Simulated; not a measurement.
HfNCl (layers cut from the bulk crystal), computed twice by G0W0.

The cell holds 6 atoms: 2 Cl, 2 Hf and 2 N. Its edges and angles: a = 3.575 Å, b = 3.575 Å, c = 35.700 Å, α = 90.0°, β = 90.0°, γ = 120.0°. It derives from HfNCl. Vacuum lies along c.

```xyz
6
Lattice="3.5746 0.0000 0.0000 -1.7873 3.0957 0.0000 0.0000 0.0000 35.7000" Properties=species:S:1:pos:R:3
Cl    1.4759    1.2116   14.7300
Hf    3.2632    0.1798   16.5433
N    -0.3114    2.2435   16.9906
N     3.2632    0.1798   18.7094
Hf   -0.3114    2.2435   19.1567
Cl    1.4759    1.2116   20.9700
```

The structure was relaxed with PBE-D3(BJ). The runs that relaxed it are not among those shown. Spin-orbit coupling is left out unless a run names it.

The first (start PBE, 6×6×1 mesh, 218 empty bands, screening to 39 eV, PAW set soft_1 files; 4 threads of Arm Neoverse V2, shared host) gave, on its mesh: starting gap 2.37 eV, G0W0 gap 3.75 eV, mean of 1 + 4πα/V (set by the cell height) 1.85, 62 s.

Question: The second changes empty bands from 218 to 863 and screening cutoff (eV) from 39.0 to 97.5. What does it give?

It gave: starting gap 2.37 eV, G0W0 gap 3.80 eV, mean of 1 + 4πα/V (set by the cell height) 1.83, 15 min. The G0W0 gap moves by +0.05 eV, +0.00 eV from the start and +0.05 eV from the correction. Σc changes by −0.43 eV at the valence top and −0.38 eV at the conduction bottom, and Σx − Vxc between them by +0.00 eV.

Limits: not at the basis limit; coarse mesh for a sheet; no spin-orbit coupling.

[Paths, hosts, dates, memory and timing lines, banners, echoed tables and standing remarks are left out of the program output.]

[Logs are printed without paths, hosts, clocks, repeated set-up lines and the standing remarks that a program may print on its own settings, such as how far it seeks lower states.]

[Runs of the session that timed out or met a known fault of the program may be left out.]

[Cells called generated may have been cut or substituted from an entry of the Crystallography Open Database or the Materials Project.]

[Hosts, paths, dates, database ids (printed as entryN), source tags and the programs' standing remarks are cut or masked in the printed files.]
